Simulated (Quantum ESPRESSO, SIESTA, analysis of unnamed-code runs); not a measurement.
**H_i (bond centre, by F) in CaF2 (Fm-3m): how far do the levels depend on the k-points? (SIESTA)**

Question: at which Fermi levels does H_i (bond centre, by F) in CaF2 (Fm-3m) change its charge, and how much of the answer depends on the k-points? The model is a cell of 81 host atoms with 1 H put in.

Calculated with SIESTA 5.4.2; SIESTA numerical-orbital DFT, PBEsol, DZP basis, PseudoDojo 0.4.1 potentials converted to PSML; charged supercells in a uniform background, point-charge correction with alignment at far sites; the defect is named by its starting site, which the atom put in leaves on relaxing, at some charges or all.

Most raw output is cut from this account.

### 1. The structure

The cell holds 82 atoms: 27 Ca, 54 F and 1 H. Its edges and angles: a = 11.690 Å, b = 11.690 Å, c = 11.690 Å, α = 60.0°, β = 60.0°, γ = 60.0°. It derives from CaF2 (space group Fm-3m). Nearest the centre at fractional (0.375, 0.375, 0.542): H82 at 0.00 Å, Ca43 at 1.19 Å, F42 at 1.19 Å, F14 at 2.28 Å, F32 at 2.28 Å, F5 at 2.28 Å, F36 at 3.00 Å, F18 at 3.00 Å.

Screening for the image-charge correction: ε∞ = 2.32, ε0 = 8.09, from a response run on this crystal (DFPT, PBEsol, Quantum ESPRESSO) at that run's own cell.

The cell's shortest repeat is 11.7 Å.

The primitive cell was relaxed at this level beforehand, to 41.83 Å³.

The defect-free supercell was relaxed beforehand, from displaced atoms: they ended at most 0.01 Å from the sites they started about, so the symmetric structure holds.

### 2. Band edges

Levels are counted from the valence top, which comes from the unit cell, dense mesh; the energy of the host comes from the defect-free supercell at the defects' own k-points, so that the host's part of the sampling error cancels.

File host.fdf:

```
SystemName                      CaF2
SystemLabel                     host
NumberOfSpecies                 2
NumberOfAtoms                   3
%block ChemicalSpeciesLabel
  1   20 Ca
  2    9 F
%endblock ChemicalSpeciesLabel
LatticeConstant                 1.0 Ang
%block LatticeVectors
     0.000158000     2.755377000     2.755377000
     2.755377000     0.000158000     2.755377000
     2.755377000     2.755377000     0.000158000
%endblock LatticeVectors
AtomicCoordinatesFormat         Fractional
%block AtomicCoordinatesAndAtomicSpecies
     0.000000000     0.000000000     0.000000000  1
     0.750001270     0.750001270     0.750001270  2
     0.249998730     0.249998730     0.249998730  2
%endblock AtomicCoordinatesAndAtomicSpecies
%block kgrid.MonkhorstPack
   10   0   0  0.00
    0  10   0  0.00
    0   0  10  0.00
%endblock kgrid.MonkhorstPack
XC.Functional                   GGA
XC.Authors                      PBEsol
PAO.BasisSize                   DZP
PAO.EnergyShift                 0.005 Ry
Mesh.Cutoff                     300 Ry
OccupationFunction              FD
ElectronicTemperature           0.01 eV
MaxSCFIterations                150
SCF.MustConverge                true
SCF.Mixer.Method                Pulay
SCF.Mixer.Weight                0.2
SCF.Mixer.History               10
SCF.DM.Tolerance                1.0e-4
SCF.H.Tolerance                 1.0e-3 eV
WriteForces                     true
Charge.Mulliken                 end
```

On the command line:

```sh
$ OMP_NUM_THREADS=1 siesta host.fdf > host.out
```

Wall time 14 s (1 MPI rank of Arm Neoverse V1, shared host); peak memory 0.19 GiB.

The gap at this level is 6.52 eV.

Test of the sampling: at one point at (¼, ¼, ¼) the host's energy lies 1 meV an atom below its value on the primitive cell's dense mesh, close enough for the relaxations.

### 3. Relaxing each charge state

Each state starts from the atoms near the defect displaced at random, so that no symmetry of the ideal site is imposed. An odd electron count needs spin polarisation, and the total moment is held fixed to keep the state apart from its neighbours in spin. Charge 0 is shown in full.

File defect.fdf:

```
SystemName                      Ca27HF54
SystemLabel                     defect
NumberOfSpecies                 3
NumberOfAtoms                   82
%block ChemicalSpeciesLabel
  1   20 Ca
  2    9 F
  3    1 H
%endblock ChemicalSpeciesLabel
LatticeConstant                 1.0 Ang
%block LatticeVectors
     0.000474000     8.266131000     8.266131000
     8.266131000     0.000474000     8.266131000
     8.266131000     8.266131000     0.000474000
%endblock LatticeVectors
AtomicCoordinatesFormat         Fractional
%block AtomicCoordinatesAndAtomicSpecies
     0.000000000     0.000000000     0.000000000  1
     0.250000423     0.250000423     0.250000423  2
     0.083332910     0.083332910     0.083332910  2
     0.000000000     0.000000000     0.333333333  1
     0.246571973     0.248013845     0.587806163  2
     0.083332910     0.083332910     0.416666243  2
     0.000000000     0.000000000     0.666666667  1
     0.253029925     0.249510074     0.911937105  2
     0.083332910     0.083332910     0.749999577  2
     0.000000000     0.333333333     0.000000000  1
     0.252653141     0.578540489     0.249606603  2
     0.083332910     0.416666243     0.083332910  2
     0.000000000     0.333333333     0.333333333  1
     0.254901976     0.580369012     0.581390320  2
     0.085535908     0.419585444     0.416351609  2
     0.003365431     0.331900232     0.662433710  1
     0.250000423     0.583333757     0.916667090  2
     0.084842885     0.418508368     0.744766887  2
     0.000000000     0.666666667     0.000000000  1
     0.250000423     0.916667090     0.250000423  2
     0.083332910     0.749999577     0.083332910  2
     0.000000000     0.666666667     0.333333333  1
     0.250000423     0.916667090     0.583333757  2
     0.078227830     0.752790609     0.417646615  2
     0.000704812     0.670609691     0.666549762  1
     0.250000423     0.916667090     0.916667090  2
     0.083332910     0.749999577     0.749999577  2
     0.333333333     0.000000000     0.000000000  1
     0.579024220     0.254211316     0.249673384  2
     0.416666243     0.083332910     0.083332910  2
     0.333333333     0.000000000     0.333333333  1
     0.578999102     0.248749138     0.586689964  2
     0.420943315     0.084595336     0.414720777  2
     0.332685682     0.001865003     0.662061078  1
     0.583333757     0.250000423     0.916667090  2
     0.420587123     0.078794281     0.750771411  2
     0.333333333     0.333333333     0.000000000  1
     0.585568386     0.582957460     0.245215865  2
     0.416666243     0.416666243     0.083332910  2
     0.328425260     0.336431998     0.333443252  1
     0.583333757     0.583333757     0.583333757  2
     0.420182110     0.417563337     0.417075426  2
     0.336754705     0.331383222     0.662768794  1
     0.583333757     0.583333757     0.916667090  2
     0.411844081     0.418987424     0.749697403  2
     0.333333333     0.666666667     0.000000000  1
     0.583333757     0.916667090     0.250000423  2
     0.416666243     0.749999577     0.083332910  2
     0.331458241     0.671898792     0.331473901  1
     0.583333757     0.916667090     0.583333757  2
     0.420700351     0.745652190     0.417650212  2
     0.329051311     0.666196972     0.670879114  1
     0.583333757     0.916667090     0.916667090  2
     0.416666243     0.749999577     0.749999577  2
     0.666666667     0.000000000     0.000000000  1
     0.916667090     0.250000423     0.250000423  2
     0.749999577     0.083332910     0.083332910  2
     0.666666667     0.000000000     0.333333333  1
     0.916667090     0.250000423     0.583333757  2
     0.752886852     0.086157173     0.415218326  2
     0.667515353    -0.005147606     0.669073649  1
     0.916667090     0.250000423     0.916667090  2
     0.749999577     0.083332910     0.749999577  2
     0.666666667     0.333333333     0.000000000  1
     0.916667090     0.583333757     0.250000423  2
     0.749999577     0.416666243     0.083332910  2
     0.670429942     0.330440554     0.330282598  1
     0.916667090     0.583333757     0.583333757  2
     0.754732608     0.415490524     0.413087478  2
     0.662757414     0.332524164     0.666844314  1
     0.916667090     0.583333757     0.916667090  2
     0.749999577     0.416666243     0.749999577  2
     0.666666667     0.666666667     0.000000000  1
     0.916667090     0.916667090     0.250000423  2
     0.749999577     0.749999577     0.083332910  2
     0.666666667     0.666666667     0.333333333  1
     0.916667090     0.916667090     0.583333757  2
     0.749999577     0.749999577     0.416666243  2
     0.666666667     0.666666667     0.666666667  1
     0.916667090     0.916667090     0.916667090  2
     0.749999577     0.749999577     0.749999577  2
     0.379384814     0.375886158     0.540190217  3
%endblock AtomicCoordinatesAndAtomicSpecies
%block kgrid.MonkhorstPack
    1   0   0  0.25
    0   1   0  0.25
    0   0   1  0.25
%endblock kgrid.MonkhorstPack
XC.Functional                   GGA
XC.Authors                      PBEsol
PAO.BasisSize                   DZP
PAO.EnergyShift                 0.005 Ry
Mesh.Cutoff                     300 Ry
Spin                            polarized
%block DM.InitSpin
    14   0.200
    32   0.200
    42   0.200
    43   0.200
    82   0.200
%endblock DM.InitSpin
Spin.Fix                        true
Spin.Total                      1.0
OccupationFunction              FD
ElectronicTemperature           0.01 eV
MaxSCFIterations                150
SCF.MustConverge                true
SCF.Mixer.Method                Pulay
SCF.Mixer.Weight                0.1
SCF.Mixer.History               10
SCF.DM.Tolerance                3.0e-4
SCF.H.Tolerance                 3.0e-3 eV
WriteForces                     true
Charge.Mulliken                 end
SaveRho                         true
SaveElectrostaticPotential      true
Charge.Hirshfeld                end
Charge.Voronoi                  end
MD.TypeOfRun                    Broyden
MD.Steps                        90
MD.MaxForceTol                  0.04 eV/Ang
MD.MaxDispl                     0.15 Ang
WriteCoorStep                   true
AtomCoorFormatOut               Fractional
```

On the command line:

```sh
$ OMP_NUM_THREADS=1 siesta defect.fdf > defect.out
```

It took 54 min on 1 MPI rank; peak memory 0.94 GiB.

The steps and moves of this run count from the displaced start.

The steps of the relaxation:

```csv
step,energy less that of the first step (eV),largest force (eV/Å)
0,0.0000,25.6419
1,-3.0157,26.9105
2,-7.0459,3.3669
3,-7.4311,2.4841
4,-7.8413,1.8951
5,-8.1258,1.0706
6,-8.2994,0.5990
7,-8.3699,0.4690
8,-8.4551,0.3915
9,-8.5100,0.3398
10,-8.5589,0.2654
11,-8.5871,0.2103
12,-8.6136,0.1412
13,-8.6268,0.0836
14,-8.6318,0.0754
15,-8.6388,0.0675
16,-8.6425,0.0598
17,-8.6457,0.0548
```

The atoms that moved most (Å):

```csv
atom,dx,dy,dz,length
F42,-0.662,-0.682,0.599,1.124
H82,-0.401,-0.423,0.543,0.797
Ca43,0.180,0.136,-0.141,0.266
F29,-0.158,0.096,-0.061,0.194
F11,0.098,-0.143,-0.044,0.179
F8,0.115,0.087,-0.093,0.171
F38,0.098,0.078,0.100,0.160
F5,0.011,0.023,0.141,0.143
```

Neighbours of H82 at the end:

```
atom  distance (Å)
 F42         1.517
Ca43         2.228
 F32         2.430
 F14         2.432
Ca67         2.529
Ca49         2.534
  F5         2.582
Ca40         2.730
```

Energies on the run's own zero. States near gap, by row:

```
spin  k  band  energy (eV)  filled by count
  up  0   321       -9.804                1
  up  0   322       -9.799                1
  up  0   323       -9.615                1
  up  0   324       -9.593                1
  up  0   325       -6.967                1
  up  0   326       -2.885                0
  up  0   327       -1.677                0
  up  0   328       -1.117                0
  up  0   329       -1.026                0
down  0   320       -9.809                1
down  0   321       -9.801                1
down  0   322       -9.798                1
down  0   323        -9.57                1
down  0   324       -9.548                1
down  0   325       -4.988                0
down  0   326        -2.82                0
down  0   327       -1.647                0
down  0   328       -1.075                0
```

Spin density in the ac plane at fractional y = 0.375, through the centre, with atoms of Ca and F and H within 0.45 Å of it.

Values in e/Å³, 13 rows by 16 columns, each cell a mean:
```
0.00 0.00 0.00 0.00 0.00 0.00 0.00 0.00 0.00 0.00 0.00 0.00 0.00 0.00 0.00 0.00
0.00 0.00 0.00 0.00 0.00 0.00 0.00 0.00 0.00 0.00 0.00 0.00 0.00 0.00 0.00 0.00
0.00 0.00 0.00 0.00 0.00 0.00 0.00 0.00 0.00 0.00 0.00 0.00 0.00 0.00 0.00 0.00
0.00 0.00 0.00 0.00 0.00 0.00 0.00 0.00 0.00 0.00 0.00 0.00 0.00 0.00 0.00 0.00
0.00 0.00 0.00 0.00 0.00 0.01 0.00 0.00 0.00 0.00 0.00 0.00 0.00 0.00 0.00 0.00
0.00 0.00 0.00 0.00 0.01 0.03 0.05 0.02 0.00 0.00 0.00 0.00 0.00 0.00 0.00 0.00
0.00 0.00 0.00 0.00 0.00 0.06 0.28 0.16 0.02 0.00 0.00 0.00 0.00 0.00 0.00 0.00
0.00 0.00 0.00 0.00 0.00 0.01 0.05 0.08 0.02 0.00 0.00 0.00 0.00 0.00 0.00 0.00
0.00 0.00 0.00 0.00 0.00 0.00 0.00 0.00 0.00 0.00 0.00 0.00 0.00 0.00 0.00 0.00
0.00 0.00 0.00 0.00 0.00 0.00 0.00 0.00 0.00 0.00 0.00 0.00 0.00 0.00 0.00 0.00
0.00 0.00 0.00 0.00 0.00 0.00 0.00 0.00 0.00 0.00 0.00 0.00 0.00 0.00 0.00 0.00
0.00 0.00 0.00 0.00 0.00 0.00 0.00 0.00 0.00 0.00 0.00 0.00 0.00 0.00 0.00 0.00
0.00 0.00 0.00 0.00 0.00 0.00 0.00 0.00 0.00 0.00 0.00 0.00 0.00 0.00 0.00 0.00
```
Columns run along a (11.7 Å), rows up along c (11.7 Å). Atoms in or near the plane, at fractional coordinates: Ca at (0.00, 0.01), F at (0.08, 0.09), Ca at (0.00, 0.34), F at (0.08, 0.42), Ca at (0.00, 0.67), F at (0.08, 0.76), Ca at (0.33, 0.00), F at (0.42, 0.08), Ca at (0.33, 0.33), F at (0.41, 0.76), Ca at (0.67, 0.00), F at (0.75, 0.08), Ca at (0.67, 0.33), F at (0.75, 0.42) and more.

Electrostatic potential energy in the ac plane at fractional y = 0.375, through the centre, with atoms of Ca and F and H within 0.45 Å of it. With pseudopotentials it is smooth inside the atoms' cores, unlike the true potential.

Ten even steps from '0' (-73 eV) to '9' (-3 eV), each cell a mean:
```
047999998510479999984104799999841
567999999865679999998656799999986
888999999998889999999988899999999
999999999999999999999999999999999
986799999999867999999999779999999
996369988889963699988999636999889
799889986447898899876679988998766
268999986102789999862027899998620
037999998633689999984004799999840
457899999887789999998655789999986
888999999999999999999988899999999
999999999999989999999999999999999
997799999999987999999999779999999
996269998899999999988999636999889
899779987678999999876689978998766
278999986213799999873026899998610
047999997400489999985003799999840
567899999854579999998645789999986
888999999988889999999988899999999
999999999999999999999999999999999
997799999999977999999999779999999
996479998899963799988999636999889
799889987567897899876679987998756
378999986102689999862027899998610
```
Columns run along a (11.7 Å; values clipped at the 3rd and 97th percentile), rows up along c (11.7 Å). Atoms in or near the plane, at fractional coordinates: Ca at (0.00, 0.01), F at (0.08, 0.09), Ca at (0.00, 0.34), F at (0.08, 0.42), Ca at (0.00, 0.67), F at (0.08, 0.76), Ca at (0.33, 0.00), F at (0.42, 0.08), Ca at (0.33, 0.33), F at (0.41, 0.76), Ca at (0.67, 0.00), F at (0.75, 0.08), Ca at (0.67, 0.33), F at (0.75, 0.42) and more.

The states that were run, at one point at (¼, ¼, ¼), on 1 MPI rank of Arm Neoverse V1, shared host:

```
charge  moment (μB)    outcome  structures computed  largest displacement of a host atom from its site (Å)  lowest empty less highest filled level (eV)    time
    −1            0  converged                   22                                                   2.27                                         4.37  43 min
     0            1  converged                   18                                                   1.13                                         1.98  54 min
    +1            0  converged                   60                                                   0.47                                         6.61   1.5 h
```

Against the host's sites the lattice moves most at charge −1 (2.27 Å); the smallest move among the states is 0.47 Å.

At charge −1, 0 and +1 the atom put in ends up to 0.96 Å from where it was put, so the defect's name tells the start alone.

[end of part 1 of 2]

[Logs are printed without paths, hosts, clocks, repeated set-up lines and the standing remarks that a program may print on its own settings, such as how far it seeks lower states.]

[Hosts, paths, dates, database ids (printed as entryN), source tags and the programs' standing remarks are cut or masked in the printed files.]

[For some hosts the program warned that the k-mesh of the response run may be too coarse for force constants and the static dielectric constant; such warnings are not shown here.]

[Charge tables in the logs are Mulliken or Hirshfeld populations, whose sizes and signs can differ; where basis functions stand at a vacancy, SIESTA counts their charge against the missing atom's valence.]

[In relaxation paths of CP2K, step 0 can be the structure after the first move, since the trajectory file begins there, and the last row can be the final structure solved once more.]

[This study's Quantum ESPRESSO runs used version 7.5.]
